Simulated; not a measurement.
# Angle-resolved view of the (100) face of WSi2 (18-atom slab)

How far below the vacuum do the levels of the (100) face of WSi2 (18-atom slab) lie, and where along the normal do they sit? Spin–orbit coupling is left out of the bands unless a step names it.

Method: DFT, PBE, plane-wave PAW, default files, scalar-relativistic.

Report form: the programs' logs are mostly left out.

## 1. The starting structure

The cell holds 18 atoms: 12 Si and 6 W. Cell: a = 3.214 Å, b = 7.830 Å, c = 24.035 Å, α = 90.0°, β = 90.0°, γ = 90.0°. It derives from Si2W. How the cell was made: stoichiometric; both faces alike. Regions: L1, 3 atoms (2 Si and 1 W); L2, 3 atoms (2 Si and 1 W); L3, 3 atoms (1 W and 2 Si); mid, 3 atoms (2 Si and 1 W); rest, 6 atoms (2 W and 4 Si). Vacuum lies along c.

## 2. Relaxation

The cut or typed positions aren't at rest, and spectra shift with geometry, so the relaxation comes first. 6 atoms are held to stand for the bulk.

File input.yaml:

```yaml
crystal:
  lattice:
    - [3.2138, 0.0, 0.0]
    - [0.0, 7.8299, 0.0]
    - [0.0, 0.0, 24.0345]
  atoms:
    - { symbol: Si, position: [1.0, 0.6653, 0.667145146] }
    - { symbol: Si, position: [1.0, 0.3347, 0.667145146] }
    - { symbol: W, position: [1.0, 1.0, 0.667145146] }
    - { symbol: Si, position: [0.5, 0.8347, 0.600287087] }
    - { symbol: Si, position: [0.5, 0.1653, 0.600287087] }
    - { symbol: W, position: [0.5, 0.5, 0.600287087] }
    - { symbol: Si, position: [1.0, 0.6653, 0.533429029] }
    - { symbol: Si, position: [1.0, 0.3347, 0.533429029] }
    - { symbol: W, position: [1.0, 1.0, 0.533429029] }
    - { symbol: Si, position: [0.5, 0.8347, 0.466570971] }
    - { symbol: Si, position: [0.5, 0.1653, 0.466570971] }
    - { symbol: W, position: [0.5, 0.5, 0.466570971] }
    - { symbol: W, position: [1.0, 1.0, 0.399712913] }
    - { symbol: Si, position: [1.0, 0.6653, 0.399712913] }
    - { symbol: Si, position: [1.0, 0.3347, 0.399712913] }
    - { symbol: Si, position: [0.5, 0.8347, 0.332854854] }
    - { symbol: Si, position: [0.5, 0.1653, 0.332854854] }
    - { symbol: W, position: [0.5, 0.5, 0.332854854] }
kpoints:
  mp_grid: { grid: [10, 4, 1] }
scf:
  occupations: { method: fermi_dirac, width: 0.05 }
  n_extra_bands: 14
hamiltonian:
  xc: pbe
  pseudopotentials: { kind: paw }
output:
  forces: true
  write_potential: true
  volumetric_format: []
relax:
  f_tol: 0.03
  max_steps: 45
  constraints: [{ sites: [6, 7, 8, 9, 10, 11] }]
```

Started as:

```sh
$ dft run input.yaml --threads 4 --pin off --max-ram 14336MiB --backend cpu --events-out ev --progress --plain --runs-dir out
```

Wall time 2.9 min (4 threads of AMD EPYC (Zen 3), shared host); peak memory 1.7 GiB.

Relaxation path:

| step | energy less that of the first step (eV) | largest force component (eV/Å) |
| --- | --- | --- |
| 1 | 0.0000 | 1.6609 |
| 2 | -0.2980 | 1.0426 |
| 3 | -0.3966 | 0.1631 |
| 4 | -0.4025 | 0.0576 |
| 5 | -0.4039 | 0.0143 |

The run keeps the 8 symmetry operations that it works with, so distortions that break them were not tested.

The atoms that moved most (Å):

| atom | dx | dy | dz | length |
| --- | --- | --- | --- | --- |
| W3 | 0.000 | 0.000 | -0.117 | 0.117 |
| W18 | 0.000 | 0.000 | 0.117 | 0.117 |
| Si2 | 0.000 | -0.063 | 0.010 | 0.063 |
| Si17 | 0.000 | 0.063 | -0.010 | 0.063 |
| Si1 | 0.000 | 0.063 | 0.010 | 0.063 |
| Si16 | 0.000 | -0.063 | -0.010 | 0.063 |
| Si15 | 0.000 | -0.030 | -0.052 | 0.060 |
| Si14 | 0.000 | 0.030 | -0.052 | 0.060 |

This step gave:

- free energy: -69936.3751 eV
- energy at zero smearing: -69936.3327 eV
- smearing term TS: 0.08477 eV
- Fermi energy: 3.665 eV
- symmetry operations: 8
- work function, upper face: 4.913 eV
- work function, lower face: 4.913 eV

The relaxation ends 22 meV an atom lower, with a largest force component of 0.014 eV/Å on the free atoms.

## 3. Layer-resolved bands, DOS and potential

The main run: bands along the zone's path, each state's share in the top and middle regions, the DOS and the planar potential.

File input.yaml:

```yaml
crystal:
  lattice:
    - [3.2138, 0.0, 0.0]
    - [0.0, 7.8299, 0.0]
    - [0.0, 0.0, 24.0345]
  atoms:
    - { symbol: Si, position: [1.0, 0.6732915062, 0.6675504618] }
    - { symbol: Si, position: [1.0, 0.3267084938, 0.6675504618] }
    - { symbol: W, position: [1.0, 1.0, 0.6622826728] }
    - { symbol: Si, position: [0.5, 0.8308931818, 0.6024616127] }
    - { symbol: Si, position: [0.5, 0.1691068182, 0.6024616127] }
    - { symbol: W, position: [0.5, 0.5, 0.5998553887] }
    - { symbol: Si, position: [1.0, 0.6653, 0.533429029] }
    - { symbol: Si, position: [1.0, 0.3347, 0.533429029] }
    - { symbol: W, position: [1.0, 1.0, 0.533429029] }
    - { symbol: Si, position: [0.5, 0.8347, 0.466570971] }
    - { symbol: Si, position: [0.5, 0.1653, 0.466570971] }
    - { symbol: W, position: [0.5, 0.5, 0.466570971] }
    - { symbol: W, position: [1.0, 1.0, 0.4001446113] }
    - { symbol: Si, position: [1.0, 0.6691068182, 0.3975383873] }
    - { symbol: Si, position: [1.0, 0.3308931818, 0.3975383873] }
    - { symbol: Si, position: [0.5, 0.8267084938, 0.3324495382] }
    - { symbol: Si, position: [0.5, 0.1732915062, 0.3324495382] }
    - { symbol: W, position: [0.5, 0.5, 0.3377173272] }
kpoints:
  mp_grid: { grid: [12, 6, 1] }
scf:
  occupations: { method: fermi_dirac, width: 0.05 }
  n_extra_bands: 16
hamiltonian:
  xc: pbe
  pseudopotentials: { kind: paw }
output:
  forces: true
  write_potential: true
  volumetric_format: []
  dos:
    projected:
      site_lists:
        layer_1: [1, 0, 2]
        layer_2: [4, 3, 5]
        layer_3: [8, 7, 6]
        middle: [9, 10, 11]
        other_layers: [12, 13, 14, 15, 16, 17]
    de: 0.05
    e_range: [-30, 12]
    method: { smearing: { sigma: 0.15, scheme: gaussian } }
  eigenstates:
    kpoints:
      - [0.5, 0.0, 0.0]
      - [0.45833333, 0.0, 0.0]
      - [0.41666667, 0.0, 0.0]
      - [0.375, 0.0, 0.0]
      - [0.33333333, 0.0, 0.0]
      - [0.29166667, 0.0, 0.0]
      # [... 28 more points ...]
      - [0.5, 0.16666667, 0.0]
      - [0.5, 0.08333333, 0.0]
    e_range: [-8.0, 4.0]
    unfold:
      supercell_matrix: [[1, 0, 0], [0, 1, 0], [0, 0, 1]]
      layers:
        axis: 3
        edges: [0.166022, 0.433357, 0.433457, 0.567844, 0.567944, 0.833977]
```

Wall time 2.6 min (4 threads); peak memory 2.4 GiB; 9.8 min of CPU time.

This step gave:

| Item | Value |
| --- | --- |
| free energy | -69936.3817 eV |
| energy at zero smearing | -69936.3415 eV |
| smearing term TS | 0.08054 eV |
| Fermi energy | 3.672 eV |
| zero of energy | Fermi level |
| share of occupied states in no projected shell | 0.0178 of the occupied states in the window |
| DOS at the Fermi level | 9.464 states/eV/cell |
| work function, upper face | 4.907 eV |
| work function, lower face | 4.907 eV |

A(k,E), total over k along the path and E. Zero: Fermi level.

Values in eV⁻¹, 12 rows by 16 columns, each cell a mean:
```
 6.3  6.3  6.1  4.1  2.6  3.3  4.1  4.8  5.6  5.2  4.6  6.5  5.6  4.6  6.7  7.1
 3.8  4.6  3.5  3.9  4.3  4.0  3.0  2.1  2.1  4.4  5.2  2.7  2.5  2.4  4.0  3.8
 0.4  0.7  2.2  2.6  3.4  4.4  5.7  5.8  5.3  2.3  2.7  3.7  4.2  4.4  1.5  0.5
 3.2  4.4  4.5  5.7  6.6  5.8  4.9  4.3  3.8  3.1  2.6  3.8  4.6  4.8  4.1  3.3
 5.3  4.8  5.7  6.1  6.6  6.4  5.7  5.3  5.6  6.4  5.5  4.1  3.1  3.0  4.1  5.2
 6.3  7.2  8.4  7.0  6.4  8.6  9.8 11.3 10.9 10.5 10.7  9.7 10.4  9.5  7.9  6.2
 8.1  6.2  4.8  6.2  6.3  4.6  4.5  4.7  4.6  5.5  5.6  5.3  3.6  4.2  6.3  8.2
 3.4  3.6  3.1  3.3  3.3  3.2  3.2  2.7  3.3  4.3  4.1  5.2  3.9  2.9  3.5  3.1
 2.8  4.0  4.3  4.3  2.2  1.9  2.3  2.4  3.2  4.1  5.3  3.2  5.2  6.6  3.1  2.5
 3.9  4.2  4.6  3.2  3.0  2.6  1.6  2.0  1.2  0.5  1.1  3.6  3.7  3.1  4.7  4.0
 3.5  2.2  2.4  1.5  1.8  2.2  2.6  0.7  0.2  0.3  0.6  0.7  1.3  1.9  2.9  4.1
 1.7  2.1  0.2  0.7  1.1  1.2  1.2  2.2  2.6  3.7  4.7  4.9  2.3  0.6  0.6  1.5
```
Columns: k along the path (Å⁻¹) from 0 to 2.76 (not evenly spaced); rows upwards: E (eV) from -7.7 to 3.07.

A(k,E), top over k along the path and E. Zero: Fermi level.

Ten even steps from '_' (0.03 eV⁻¹) to '@' (4.44 eV⁻¹), each cell a mean:
```
##**++====--==--::..__......::--::--==----::::--==--::--==--::::==++**%%##
----====++++==::::::::::::::::..::::..::--==--::::++##++--------======::--
====++==--::--====--::::::::::::......______::====::....::::::::..::======
______::--......::--========----------==++**++==--::::::..______::--______
__________::::....::::------==********++::____..----....::::::==--________
::::..______..::----==++**++==::........::::..____..==****@@@@**------::::
..::--++++======++++==::::::::----------::..::------::====::..--==--......
==++++++==++**##++==++++++++++++++--::--==++++++====--..::::::::----======
==::::==++++==----**##**++++++++==******++++==========--..........::----==
++**++----====++**==--==++++****************########%%%%%%##********++++++
====++****##**==--====++******##%%%%%%@@%%%%%%##%%##**++****##**++++++====
++++++****--::--==--**++------------====**++==++----====------==++====++++
++==--....::====--++::........::--::::::::::--::====::....::::::--======++
::..--::..::....==::::::::::--::..::::----==--==----++++--::--::..::--::::
::::..::==::..::........::........__________..::..____::----..::::____..::
....::------==::::..........::::::::____..::----==--....::==**==--::::....
::----....====++--::::::::..______..====--::....::--++==--------==--::::::
::::----==::::..::::::::............______________....--::......::::----::
::::..::::::......__......::::..__________________________________....::::
::::..__......____................________________________......::::::::::
____....________....____________......::::::----======--::......__________
::......__________________......__::::::::::--------------____________::::
```
Columns: k along the path (Å⁻¹) from 0 to 2.76 (not evenly spaced); rows upwards: E (eV) from -7.7 to 3.07.

A(k,E), middle over k along the path and E. Zero: Fermi level.

Values in eV⁻¹, 12 rows by 16 columns, each cell a mean:
```
2.0 2.0 2.1 1.6 1.1 1.5 1.8 2.1 2.6 2.2 1.7 2.3 2.0 1.6 2.3 2.3
0.8 1.2 0.9 0.7 0.9 0.8 0.8 0.7 0.6 1.1 1.5 0.7 0.6 0.6 1.1 0.8
0.1 0.1 0.4 0.6 0.7 0.9 1.3 1.3 1.1 0.4 0.6 0.9 1.1 1.0 0.3 0.1
0.5 0.7 1.0 1.5 1.9 1.7 1.4 1.3 1.2 0.9 0.5 0.5 0.5 0.6 0.6 0.5
1.0 0.9 1.3 1.6 1.6 1.4 1.2 0.9 0.9 1.3 1.0 0.9 1.0 0.9 1.0 1.0
1.9 2.7 3.1 2.3 2.4 3.3 3.6 4.1 4.0 3.6 3.5 3.1 3.7 3.5 2.6 1.8
3.4 2.3 1.8 2.5 2.3 1.7 1.7 1.5 1.4 1.6 2.2 2.1 1.2 1.3 2.2 3.4
1.3 1.3 1.1 0.9 1.3 1.1 1.1 1.0 1.3 1.7 1.3 1.8 1.1 0.8 1.3 1.1
0.9 1.1 0.9 1.3 0.5 0.4 0.7 0.9 1.2 1.6 2.0 0.9 1.8 2.2 1.0 0.8
1.2 1.5 1.9 1.3 0.9 0.7 0.5 0.7 0.4 0.2 0.5 1.6 1.7 1.5 1.7 1.1
1.4 0.8 1.1 0.6 0.8 1.0 1.0 0.2 0.1 0.1 0.1 0.2 0.4 0.7 1.2 1.8
0.5 1.0 0.1 0.3 0.4 0.4 0.4 0.6 0.5 0.8 1.4 1.6 0.6 0.2 0.1 0.3
```
Columns: k along the path (Å⁻¹) from 0 to 2.76 (not evenly spaced); rows upwards: E (eV) from -7.7 to 3.07.

Peaks of A(k,E) at the labelled points: for each region the eleven nearest the zero at most, each over 6 % of that point's highest, and the highest may be left out; weight and spread sum the levels within three half widths or 0.3 eV, so near peaks share levels. Peaks of the spectral function, the first 40 of 132 rows:

| point | weight on | E (eV) | A (1/eV) | weight near the peak | rms spread of levels (eV) |
| --- | --- | --- | --- | --- | --- |
| X | total | -2.94 | 14.31 | 4 | 0.035 |
| X | total | -2.6 | 11.62 | 4 | 0.069 |
| X | total | -2.48 | 11.91 | 6 | 0.139 |
| X | total | -2.28 | 10.38 | 4 | 0.1 |
| X | total | -1.92 | 9.15 | 2 | 0 |
| X | total | -1.4 | 15.89 | 4 | 0.015 |
| X | total | -0.84 | 8.944 | 2 | 0 |
| X | total | -0.52 | 8.717 | 2 | 0 |
| X | total | 0.2 | 8.231 | 2 | 0 |
| X | total | 2.1 | 13.92 | 4 | 0.033 |
| X | total | 2.84 | 16.89 | 6 | 0.108 |
| X | top | -2.94 | 4.614 | 1.281 | 0.035 |
| X | top | -2.62 | 3.518 | 1.702 | 0.175 |
| X | top | -2.28 | 3.094 | 0.903 | 0.092 |
| X | top | -1.92 | 3.243 | 0.716 | 0 |
| X | top | -1.4 | 6.608 | 1.665 | 0.015 |
| X | top | -0.84 | 3.919 | 0.895 | 0 |
| X | top | -0.52 | 2.999 | 0.672 | 0 |
| X | top | 0.2 | 3.84 | 0.941 | 0 |
| X | top | 2.1 | 5.54 | 1.589 | 0.033 |
| X | top | 2.86 | 5.815 | 2.021 | 0.105 |
| X | top | 3.06 | 3.503 | 2.561 | 0.178 |
| X | middle | -2.96 | 5.211 | 1.42 | 0.034 |
| X | middle | -2.48 | 6.965 | 2.787 | 0.119 |
| X | middle | -2.28 | 4.134 | 2.174 | 0.094 |
| X | middle | -1.92 | 2.63 | 0.561 | 0 |
| X | middle | -1.38 | 2.771 | 0.659 | 0.01 |
| X | middle | -0.84 | 1.089 | 0.207 | 0 |
| X | middle | -0.52 | 2.682 | 0.648 | 0 |
| X | middle | 0.2 | 0.547 | 0.117 | 0 |
| X | middle | 2.08 | 2.965 | 0.808 | 0.03 |
| X | middle | 2.84 | 5.318 | 1.94 | 0.114 |
| X | middle | 3.08 | 3.965 | 2.85 | 0.195 |
| Γ | total | -2 | 14.23 | 7 | 0.122 |
| Γ | total | -1.56 | 9.599 | 3 | 0.071 |
| Γ | total | -1.16 | 8.419 | 4 | 0.174 |
| Γ | total | -0.94 | 6.049 | 3 | 0.111 |
| Γ | total | -0.54 | 13.46 | 4 | 0.051 |
| Γ | total | 0.04 | 5.744 | 3 | 0.126 |
| Γ | total | 0.34 | 11.94 | 4 | 0.069 |

The DOS has structure finer than the step of the table below, so its rows give means over 0.5 eV, whole bins alone (the curve runs from -15.1 to 2.83 eV). Peaks (eV: height): total -2.17: 21.3, -0.47: 12.5, 1.32: 8.85, 2.12: 10.7; W 5d -2.17: 12.3, -0.47: 7.62; Si 3p -4.78: 4.91, -2.08: 7.47, 1.23: 2.98, 2.12: 3.49; Si 3s -11.07: 1.39, -9.18: 2.36, -8.18: 3.24, 2.02: 1.21; W 6s -11.97: 0.487, -3.38: 0.622, -0.47: 0.530, 2.12: 0.533.

* holds the states left over by the projection beside any projected weight of its own. DOS against E, zero at the Fermi level; means over each step; values in states/eV/cell:

```csv
E (eV),total,W 5d,Si 3p,Si 3s,W 6s,W 6p*
-14.0,0,0,0,0,0,0
-13.5,0.0546,2.5e-4,0.00374,0.0299,0.0204,1.6e-4
-13.0,0.814,0.00488,0.0846,0.440,0.279,0.00352
-12.5,0.998,0.0109,0.174,0.528,0.276,0.00758
-12.0,1.82,0.0355,0.395,0.956,0.410,0.0190
-11.5,2.30,0.0739,0.602,1.20,0.393,0.0335
-11.0,2.24,0.109,0.657,1.17,0.260,0.0403
-10.5,3.26,0.228,0.988,1.68,0.303,0.0582
-10.0,3.53,0.342,1.09,1.75,0.283,0.0600
-9.5,4.09,0.548,1.26,1.96,0.255,0.0689
-9.0,4.28,0.788,1.21,2.04,0.168,0.0708
-8.5,4.94,0.881,1.52,2.27,0.195,0.0776
-8.0,5.91,1.18,1.79,2.68,0.176,0.0865
-7.5,4.29,1.01,1.41,1.72,0.0901,0.0553
-7.0,3.70,0.925,1.27,1.35,0.111,0.0443
-6.5,4.07,0.987,1.72,1.08,0.237,0.0474
-6.0,4.05,1.03,2.09,0.614,0.262,0.0527
-5.5,5.95,1.47,3.35,0.684,0.348,0.0899
-5.0,7.31,1.87,4.19,0.766,0.356,0.131
-4.5,7.14,2.03,3.74,0.894,0.331,0.139
-4.0,5.77,1.94,2.60,0.797,0.287,0.143
-3.5,8.20,3.52,3.04,0.931,0.476,0.230
-3.0,9.67,4.59,3.51,0.924,0.367,0.282
-2.5,14.7,7.83,5.06,1.03,0.319,0.420
-2.0,19.1,10.6,6.92,0.810,0.162,0.586
-1.5,15.8,8.07,6.32,0.751,0.117,0.500
-1.0,8.99,4.62,3.54,0.414,0.111,0.300
-0.5,11.0,6.67,3.08,0.439,0.412,0.422
0.0,8.79,5.49,2.28,0.400,0.207,0.416
0.5,4.15,2.71,1.02,0.166,0.0658,0.184
1.0,6.72,3.41,2.17,0.571,0.283,0.289
1.5,7.14,3.39,2.26,0.867,0.305,0.322
2.0,9.08,4.23,2.92,1.04,0.413,0.473
2.5,9.52,4.63,2.80,1.06,0.431,0.591
```

This run's widths, added to any smearing of the DOS itself: Gaussian 0.1 eV, Lorentzian 0.1 eV plus 0.05 an eV of depth. Table of intensity by binding energy, zero at the Fermi level; values in % of the maximum within 13 eV:

```
binding energy (eV)  21.2 eV  100 eV  600 eV  1486.7 eV  5414.7 eV
               -1.0     1.31    1.46    1.40       1.35       1.35
               -0.5     2.55    2.69    2.62       2.58       2.60
                0.0     28.5    26.9    27.5       28.1       28.3
                0.5     67.4    63.9    64.9       66.2       67.1
                1.0     47.9    52.8    49.0       47.8       47.5
                1.5     79.8    88.4    82.1       79.9       79.3
                2.0     96.2    97.9    96.6       96.1       95.8
                2.5     71.5    75.1    74.4       73.1       73.3
                3.0     45.3    52.0    49.8       47.6       47.9
                3.5     34.1    42.8    39.8       37.0       37.4
                4.0     21.5    32.8    28.0       24.4       24.3
                4.5     20.8    36.9    29.1       24.1       23.7
                5.0     18.7    36.3    27.3       22.0       21.5
                5.5     15.1    30.0    22.8       18.2       17.9
                6.0     11.6    23.0    18.3       14.5       14.4
                6.5     10.6    22.2    18.4       14.5       14.2
                7.0     9.94    21.8    18.8       14.6       14.2
                7.5     10.3    24.3    21.1       16.0       15.5
                8.0     11.0    28.8    24.9       18.4       17.9
                8.5     9.17    25.7    22.4       16.3       15.9
                9.0     7.75    22.3    19.7       14.3       14.0
                9.5     6.00    20.3    17.6       12.3       12.1
               10.0     4.26    17.7    15.0       10.2       10.1
               10.5     2.98    15.2    12.8       8.39       8.41
               11.0     1.75    11.9    10.1       6.51       6.66
               11.5        -    10.2    8.72       5.57       5.90
               12.0        -    7.75    6.80       4.35       4.77
               12.5        -    5.18    4.67       3.03       3.42
               13.0        -    3.43    3.19       2.10       2.42
               13.5        -    1.74    1.60       1.08       1.21
               14.0        -    1.00   0.900      0.618      0.670
               14.5        -   0.705   0.624      0.437      0.463
               15.0        -   0.543   0.478      0.339      0.355
```

Maxima picked by a test of local sharpness, so broad peaks and shoulders can be missing; peaks within 0.45 eV of a curve's cut are left out. Valence peaks, by row:

```csv
photon energy (eV),binding energy (eV),height (% of the maximum within 13 eV),main shell,its share (%)
21.2,4.65,20.93,W 5d,93.72
21.2,2.15,100,W 5d,97.81
21.2,0.45,68.29,W 5d,98.21
100,8.1,29.15,Si 3s,49.75
100,6.6,22.35,Si 3p,40.04
100,4.75,38.9,Si 3p,55.35
100,2.1,100,W 5d,59.23
100,1.65,92.17,W 5d,55.72
100,0.5,64.48,W 5d,64.8
600,8.1,25.21,Si 3s,53.56
600,4.7,29.7,W 5d,54.72
600,2.1,100,W 5d,81.22
600,0.45,65.5,W 5d,84.56
1487,8.1,18.6,W 5d,50.25
1487,4.65,24.29,W 5d,76.61
1487,2.15,100,W 5d,92.77
1487,0.45,67.11,W 5d,93.6
5415,8.1,18.02,W 5d,52.94
5415,4.65,23.83,W 5d,79.66
5415,2.15,100,W 5d,94.6
5415,0.45,68.05,W 5d,93.73
```

From the Fermi level. The planar mean, electrostatic potential by z:

```csv
z (Å),"planar mean, electrostatic potential (eV)"
0.0,4.91
0.5,4.91
1.0,4.91
1.5,4.91
2.0,4.91
2.5,4.91
3.0,4.91
3.5,4.91
4.0,4.91
4.5,4.90
5.0,4.88
5.5,4.82
6.0,4.59
6.5,3.81
7.0,1.14
7.5,-7.05
8.0,-14.0
8.5,-10.5
9.0,-9.41
9.5,-14.5
10.0,-10.8
10.5,-7.26
11.0,-13.5
11.5,-12.7
12.0,-7.20
12.5,-12.3
13.0,-13.7
13.5,-7.43
14.0,-10.3
14.5,-14.5
15.0,-9.75
15.5,-10.0
16.0,-14.0
16.5,-7.79
17.0,0.791
17.5,3.72
18.0,4.57
18.5,4.81
19.0,4.88
19.5,4.90
20.0,4.91
20.5,4.91
21.0,4.91
21.5,4.91
22.0,4.91
22.5,4.91
23.0,4.91
23.5,4.91
```

(Continued in part 2 of 2.)

[Logs are printed without paths, hosts, clocks, repeated set-up lines and the standing remarks that a program may print on its own settings, such as how far it seeks lower states.]

[Hosts, paths, dates, database ids (printed as entryN), source tags and the programs' standing remarks are cut or masked in the printed files.]

[Maps of the electrostatic potential energy from the program leave out the sawtooth potential of an applied field or a dipole correction, so their vacuum need not be flat; work functions include it.]
